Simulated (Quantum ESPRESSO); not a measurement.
# Phonon transport in ZnSe (F-43m) with pw.x and phono3py

Aim: the lattice thermal conductivity of ZnSe, from forces on displaced supercells.

What experiment has found for this phase:
- thermal conductivity 19 W/m/K near room temperature (given in “Combining the AFLOW GIBBS and Elastic Libraries to efficiently and robustly screen thermo-mechanical properties of solids”, 2017, arXiv:1611.05714)

Main program and level: Quantum ESPRESSO 7.5; DFT LDA, scalar-relativistic, plane waves, GBRV ultrasoft pseudopotentials.

**Measured values to reproduce.**

For ZnSe, zincblende (pure ZnSe, earlier work), “Phonon-based partition of (ZnSe-like) semiconductor mixed crystals on approach to their pressure-induced structural transition” (2020, arxiv:2008.07187) quotes earlier work: Raman mode (TO) about 207 cm⁻¹ [Literature Raman frequency quoted as a normalising parameter in the cross-section model].

**1. The starting structure**

It takes space group F-43m (No. 216, cubic). The conventional cell has a = 5.668 Å, b = 5.668 Å, c = 5.668 Å, α = 90.00°, β = 90.00°, γ = 90.00°. Nearest to Zn lie 4 Se at 2.45 Å. Nearest to Se lie 4 Zn at 2.45 Å. Farther neighbours and most contacts between anions are not listed.

Structure file:

```cif
data_structure
_symmetry_space_group_name_H-M 'P 1'
_symmetry_Int_Tables_number 1
_cell_length_a 4.0076
_cell_length_b 4.0076
_cell_length_c 4.0076
_cell_angle_alpha 60.000
_cell_angle_beta 60.000
_cell_angle_gamma 60.000
_cell_volume 45.51
loop_
_atom_site_label
_atom_site_type_symbol
_atom_site_fract_x
_atom_site_fract_y
_atom_site_fract_z
_atom_site_occupancy
Zn1 Zn 0.00000 0.00000 0.00000 1
Se2 Se 0.25000 0.25000 0.25000 1
```

**2. Probe on a coarse mesh**

A cheap single point shows whether the cell is a metal or an insulator and how far it is from rest; that sets the k-mesh and the occupations of what follows.

Input file probe.in:

```
&CONTROL
  calculation = 'scf'
  prefix      = 'x'
  outdir      = './tmp'
  pseudo_dir  = './pseudo'
  tprnfor     = .true.
  tstress     = .true.
  verbosity   = 'high'
/
&SYSTEM
  ibrav       = 0
  nat         = 2
  ntyp        = 2
  ecutwfc     = 45.0
  ecutrho     = 270.0
  occupations = 'smearing'
  smearing    = 'gaussian'
  degauss     = 0.01
/
&ELECTRONS
  conv_thr         = 1.0d-07
  mixing_beta      = 0.7
  electron_maxstep = 100
/
ATOMIC_SPECIES
 Zn     65.3800  Zn.upf
 Se     78.9710  Se.upf
CELL_PARAMETERS angstrom
     0.000000000    2.833800000    2.833800000
     2.833800000    0.000000000    2.833800000
     2.833800000    2.833800000    0.000000000
ATOMIC_POSITIONS crystal
 Zn     0.000000000   0.000000000   0.000000000
 Se     0.250000000   0.250000000   0.250000000
K_POINTS automatic
 6 6 6 0 0 0
```

Command:

```console
> OMP_NUM_THREADS=1 mpirun -n 8 pw.x -nk 8 -in probe.in > probe.out
```

The log of the run:

```text
Program PWSCF v.7.5

     This program is part of the open-source Quantum ESPRESSO suite
     for quantum simulation of materials; please cite
         "P. Giannozzi et al., J. Phys.:Condens. Matter 21 395502 (2009);
         "P. Giannozzi et al., J. Phys.:Condens. Matter 29 465901 (2017);
         "P. Giannozzi et al., J. Chem. Phys. 152 154105 (2020);
     in publications or presentations arising from this work. More details at

     Message from routine setup:
     using ibrav=0 with symmetry is DISCOURAGED, use correct ibrav instead

     G-vector sticks info
     --------------------
     sticks:   dense  smooth     PW     G-vecs:    dense   smooth      PW
     Sum        1069     721    211                23049    12507    2109

     Using Slab Decomposition

     bravais-lattice index     =            0
     lattice parameter (alat)  =       7.5733  a.u.
     unit-cell volume          =     307.1384 (a.u.)^3
     number of atoms/cell      =            2
     number of atomic types    =            2
     number of electrons       =        26.00
     number of Kohn-Sham states=           17
     kinetic-energy cutoff     =      45.0000  Ry
     charge density cutoff     =     270.0000  Ry
     scf convergence threshold =      1.0E-07
     mixing beta               =       0.7000
     number of iterations used =            8  plain     mixing
     Exchange-correlation= SLA  PZ   NOGX NOGC
                           (   1   1   0   0   0   0   0)

     celldm(1)=   7.573263  celldm(2)=   0.000000  celldm(3)=   0.000000
     celldm(4)=   0.000000  celldm(5)=   0.000000  celldm(6)=   0.000000

     crystal axes: (cart. coord. in units of alat)
               a(1) = (   0.000000   0.707107   0.707107 )
               a(2) = (   0.707107   0.000000   0.707107 )
               a(3) = (   0.707107   0.707107   0.000000 )

     reciprocal axes: (cart. coord. in units 2 pi/alat)
               b(1) = ( -0.707107  0.707107  0.707107 )
               b(2) = (  0.707107 -0.707107  0.707107 )
               b(3) = (  0.707107  0.707107 -0.707107 )

     PseudoPot. # 1 for Zn read from file:
     ./pseudo/Zn.upf
     Pseudo is Ultrasoft, Zval = 20.0
     Using radial grid of  943 points,  6 beta functions with:
                l(1) =   0
                l(2) =   0
                l(3) =   1
                l(4) =   1
                l(5) =   2
                l(6) =   2
     Q(r) pseudized with  8 coefficients,  rinner =    1.100   1.100   1.100
                                                       1.100   1.100

     PseudoPot. # 2 for Se read from file:
     ./pseudo/Se.upf
     Pseudo is Ultrasoft + core correction, Zval =  6.0
     Using radial grid of  877 points,  6 beta functions with:
                l(1) =   0
                l(2) =   0
                l(3) =   1
                l(4) =   1
                l(5) =   2
                l(6) =   2
     Q(r) pseudized with  8 coefficients,  rinner =    1.300   1.300   1.300
                                                       1.300   1.300

     atomic species   valence    mass     pseudopotential
     Zn               20.00    65.38000     Zn( 1.00)
     Se                6.00    78.97100     Se( 1.00)

     24 Sym. Ops. (no inversion) found

                                    s                        frac. trans.

      isym =  1     identity

 cryst.   s( 1) = (     1          0          0      )
                  (     0          1          0      )
                  (     0          0          1      )

 cart.    s( 1) = (  1.0000000 -0.0000000  0.0000000 )
                  ( -0.0000000  1.0000000  0.0000000 )
                  ( -0.0000000  0.0000000  1.0000000 )

      isym =  2     180 deg rotation - cart. axis [0,0,1]

 cryst.   s( 2) = (     0          1         -1      )
                  (     1          0         -1      )
                  (     0          0         -1      )

 cart.    s( 2) = ( -1.0000000  0.0000000  0.0000000 )
                  (  0.0000000 -1.0000000  0.0000000 )
                  (  0.0000000 -0.0000000  1.0000000 )

      isym =  3     180 deg rotation - cart. axis [0,1,0]

 cryst.   s( 3) = (     0         -1          1      )
                  (     0         -1          0      )
                  (     1         -1          0      )

 cart.    s( 3) = ( -1.0000000 -0.0000000 -0.0000000 )
                  (  0.0000000  1.0000000 -0.0000000 )
                  (  0.0000000  0.0000000 -1.0000000 )

      isym =  4     180 deg rotation - cart. axis [1,0,0]

 cryst.   s( 4) = (    -1          0          0      )
                  (    -1          0          1      )
                  (    -1          1          0      )

 cart.    s( 4) = (  1.0000000  0.0000000 -0.0000000 )
                  ( -0.0000000 -1.0000000 -0.0000000 )
                  ( -0.0000000 -0.0000000 -1.0000000 )

      isym =  5     120 deg rotation - cart. axis [-1,-1,-1]

 cryst.   s( 5) = (     0          0          1      )
[...]
cart.    s( 5) = (  0.0000000  1.0000000 -0.0000000 )
[...]
isym =  6     120 deg rotation - cart. axis [-1,1,1]

 cryst.   s( 6) = (     1         -1          0      )
[...]
cart.    s( 6) = ( -0.0000000 -1.0000000 -0.0000000 )
[...]
isym =  7     120 deg rotation - cart. axis [1,1,-1]

 cryst.   s( 7) = (    -1          1          0      )
[...]
cart.    s( 7) = ( -0.0000000  1.0000000  0.0000000 )
[...]
isym =  8     120 deg rotation - cart. axis [1,-1,1]

 cryst.   s( 8) = (     0          0         -1      )
[...]
cart.    s( 8) = (  0.0000000 -1.0000000  0.0000000 )
[...]
isym =  9     120 deg rotation - cart. axis [1,1,1]

 cryst.   s( 9) = (     0          1          0      )
[...]
cart.    s( 9) = ( -0.0000000  0.0000000  1.0000000 )
[...]
isym = 10     120 deg rotation - cart. axis [-1,1,-1]

 cryst.   s(10) = (    -1          0          1      )
[...]
cart.    s(10) = (  0.0000000 -0.0000000  1.0000000 )
[...]
isym = 11     120 deg rotation - cart. axis [1,-1,-1]

 cryst.   s(11) = (     1          0         -1      )
[...]
cart.    s(11) = (  0.0000000  0.0000000 -1.0000000 )
[...]
isym = 12     120 deg rotation - cart. axis [-1,-1,1]

 cryst.   s(12) = (     0         -1          0      )
[...]
cart.    s(12) = ( -0.0000000 -0.0000000 -1.0000000 )
[...]
1.0000   1.0000   1.0000   1.0000   1.0000   0.0000   0.0000   0.0000
     0.0000

          k = 0.2357 0.2357-0.2357 (  1561 PWs)   bands (ev):

  -118.4257 -73.0571 -73.0569 -73.0569  -6.7215  -0.5539  -0.5539  -0.4546
    -0.2556  -0.2556   1.8985   5.3477   5.3477   8.5153  12.4175  12.4175
    13.4105

     occupation numbers
     1.0000   1.0000   1.0000   1.0000   1.0000   1.0000   1.0000   1.0000
     1.0000   1.0000   1.0000   1.0000   1.0000   0.0000   0.0000   0.0000
     0.0000

          k =-0.3536-0.3536 0.3536 (  1568 PWs)   bands (ev):

  -118.4257 -73.0571 -73.0570 -73.0570  -6.4968  -0.5381  -0.5381  -0.2439
    -0.2439  -0.1053   0.7349   5.1588   5.1588   8.3779  12.3248  12.3248
    14.3738

     occupation numbers
     1.0000   1.0000   1.0000   1.0000   1.0000   1.0000   1.0000   1.0000
     1.0000   1.0000   1.0000   1.0000   1.0000   0.0000   0.0000   0.0000
     0.0000

          k = 0.2357 0.0000-0.0000 (  1551 PWs)   bands (ev):

[...]
12.8585

     occupation numbers
[...]
0.0000

          k = 0.3536 0.1179-0.1179 (  1560 PWs)   bands (ev):

[...]
13.5134

     occupation numbers
[...]
0.0000

          k =-0.2357-0.4714 0.4714 (  1567 PWs)   bands (ev):

[...]
13.8723

     occupation numbers
[...]
0.0000

          k =-0.1179-0.3536 0.3536 (  1569 PWs)   bands (ev):

[...]
13.5574

     occupation numbers
[...]
0.0000

          k = 0.0000-0.2357 0.2357 (  1558 PWs)   bands (ev):

[...]
occupation numbers
[...]
k = 0.4714 0.0000-0.0000 (  1580 PWs)   bands (ev):

[...]
occupation numbers
[...]
k =-0.1179-0.5893 0.5893 (  1582 PWs)   bands (ev):

[...]
occupation numbers
[...]
k =-0.0000-0.4714 0.4714 (  1568 PWs)   bands (ev):

[...]
occupation numbers
[...]
k =-0.7071 0.0000 0.0000 (  1588 PWs)   bands (ev):

[...]
17.1167

     occupation numbers
[...]
0.0000

          k =-0.2357-0.4714 0.7071 (  1564 PWs)   bands (ev):

[...]
15.0257

     occupation numbers
[...]
0.0000

          k =-0.1179-0.3536 0.5893 (  1566 PWs)   bands (ev):

  -118.4257 -73.0571 -73.0570 -73.0569  -6.2950  -0.5126  -0.4602  -0.2987
    -0.2675  -0.0187   1.2200   3.1512   4.1299  10.6818  11.4442  13.0249
    14.8727

     occupation numbers
     1.0000   1.0000   1.0000   1.0000   1.0000   1.0000   1.0000   1.0000
     1.0000   1.0000   1.0000   1.0000   1.0000   0.0000   0.0000   0.0000
     0.0000

          k =-0.7071 0.2357 0.0000 (  1578 PWs)   bands (ev):

  -118.4257 -73.0571 -73.0571 -73.0570  -6.2239  -0.5262  -0.4138  -0.3408
    -0.2477   0.0078   1.2537   3.3721   3.4445  10.3469  10.7161  14.1474
    14.4841

     occupation numbers
     1.0000   1.0000   1.0000   1.0000   1.0000   1.0000   1.0000   1.0000
     1.0000   1.0000   1.0000   1.0000   1.0000   0.0000   0.0000   0.0000
     0.0000

     the Fermi energy is     6.5573 ev

!    total energy              =    -504.52403001 Ry
     estimated scf accuracy    <       0.00000002 Ry
     smearing contrib. (-TS)   =      -0.00000000 Ry
     internal energy E=F+TS    =    -504.52403001 Ry

     The total energy is F=E-TS. E is the sum of the following terms:
     one-electron contribution =    -469.97346078 Ry
     hartree contribution      =     240.90984159 Ry
     xc contribution           =     -70.84592314 Ry
     ewald contribution        =    -204.61448768 Ry

     convergence has been achieved in   6 iterations

     Forces acting on atoms (cartesian axes, Ry/au):

     atom    1 type  1   force =     0.00000000    0.00000000    0.00000000
     atom    2 type  2   force =     0.00000000    0.00000000    0.00000000
     The non-local contrib.  to forces
     atom    1 type  1   force =    -0.00000000   -0.00000000    0.00000000
     atom    2 type  2   force =    -0.00000000   -0.00000000    0.00000000
     The ionic contribution  to forces
     atom    1 type  1   force =     0.00000000    0.00000000    0.00000000
     atom    2 type  2   force =     0.00000000    0.00000000   -0.00000000
     The local contribution  to forces
     atom    1 type  1   force =     0.00000000    0.00000000    0.00000000
     atom    2 type  2   force =     0.00000000    0.00000000    0.00000000
     The core correction contribution to forces
     atom    1 type  1   force =     0.00000000    0.00000000    0.00000000
     atom    2 type  2   force =     0.00000000   -0.00000000    0.00000000
     The Hubbard contrib.    to forces
     atom    1 type  1   force =     0.00000000    0.00000000    0.00000000
     atom    2 type  2   force =     0.00000000    0.00000000    0.00000000
     The SCF correction term to forces
     atom    1 type  1   force =     0.00000000    0.00000000    0.00000000
     atom    2 type  2   force =    -0.00000000   -0.00000000   -0.00000000

     Total force =     0.000000     Total SCF correction =     0.000000

     Computing stress (Cartesian axis) and pressure

          total   stress  (Ry/bohr**3)                   (kbar)     P=      -33.39
  -0.00022697   0.00000000  -0.00000000          -33.39        0.00       -0.00
   0.00000000  -0.00022697   0.00000000            0.00      -33.39        0.00
  -0.00000000   0.00000000  -0.00022697           -0.00        0.00      -33.39

     kinetic stress (kbar)  14924.32     -0.00      0.00
                               -0.00  14924.32     -0.00
                                0.00     -0.00  14924.32

     local   stress (kbar) -14744.53      0.00      0.00
                                0.00 -14744.53      0.00
                                0.00      0.00 -14744.53

     nonloc. stress (kbar)   1367.16     -0.00      0.00
                               -0.00   1367.16      0.00
                                0.00      0.00   1367.16

     hartree stress (kbar)  38461.55     -0.00     -0.00
                               -0.00  38461.55      0.00
                               -0.00      0.00  38461.55

     exc-cor stress (kbar)   4640.18      0.00      0.00
                                0.00   4640.18      0.00
                                0.00      0.00   4640.18

     corecor stress (kbar) -12015.11      0.00      0.00
                                0.00 -12015.11      0.00
                                0.00      0.00 -12015.11

     ewald   stress (kbar) -32666.95      0.00      0.00
                                0.00 -32666.95      0.00
                                0.00      0.00 -32666.95

     hubbard stress (kbar)      0.00      0.00      0.00
                                0.00      0.00      0.00
                                0.00      0.00      0.00

     DFT-D   stress (kbar)      0.00      0.00      0.00
[...]
XDM     stress (kbar)      0.00      0.00      0.00
[...]
dft-nl  stress (kbar)      0.00      0.00      0.00
                                0.00      0.00      0.00
                                0.00      0.00      0.00

     TS-vdW  stress (kbar)      0.00      0.00      0.00
                                0.00      0.00      0.00
                                0.00      0.00      0.00

     MDB     stress (kbar)      0.00      0.00      0.00
                                0.00      0.00      0.00
                                0.00      0.00      0.00

     3D-RISM stress (kbar)      0.00      0.00      0.00
                                0.00      0.00      0.00
                                0.00      0.00      0.00

     Writing all to output data dir ./tmp/x.save/ :
     XML data file, charge density, pseudopotentials, collected wavefunctions

   JOB DONE.
```

Run time: 5.5 s. Hardware: 8 MPI ranks of Arm Neoverse N1, shared host.

This step gave:

| Quantity | Value |
| --- | --- |
| volume per atom | 22.76 Å³ |
| pressure | -3.339 GPa |
| gap on the k-mesh | 1.021 eV |

The start is under -3.3 GPa at this level and looks like an insulator or semiconductor on this mesh.

[end of part 1 of 5]

[Logs are printed without paths, hosts, clocks, repeated set-up lines and the standing remarks that a program may print on its own settings, such as how far it seeks lower states.]

[Hosts, paths, dates, database ids (printed as entryN), source tags and the programs' standing remarks are cut or masked in the printed files.]

[A step with changed settings may run another functional than the one named; its input shows which.]

[Pressures of single members of a volume series are the stress at the run's cutoff; with an incomplete basis they can lie off −dE/dV of the same runs, and they are not shown converged.]
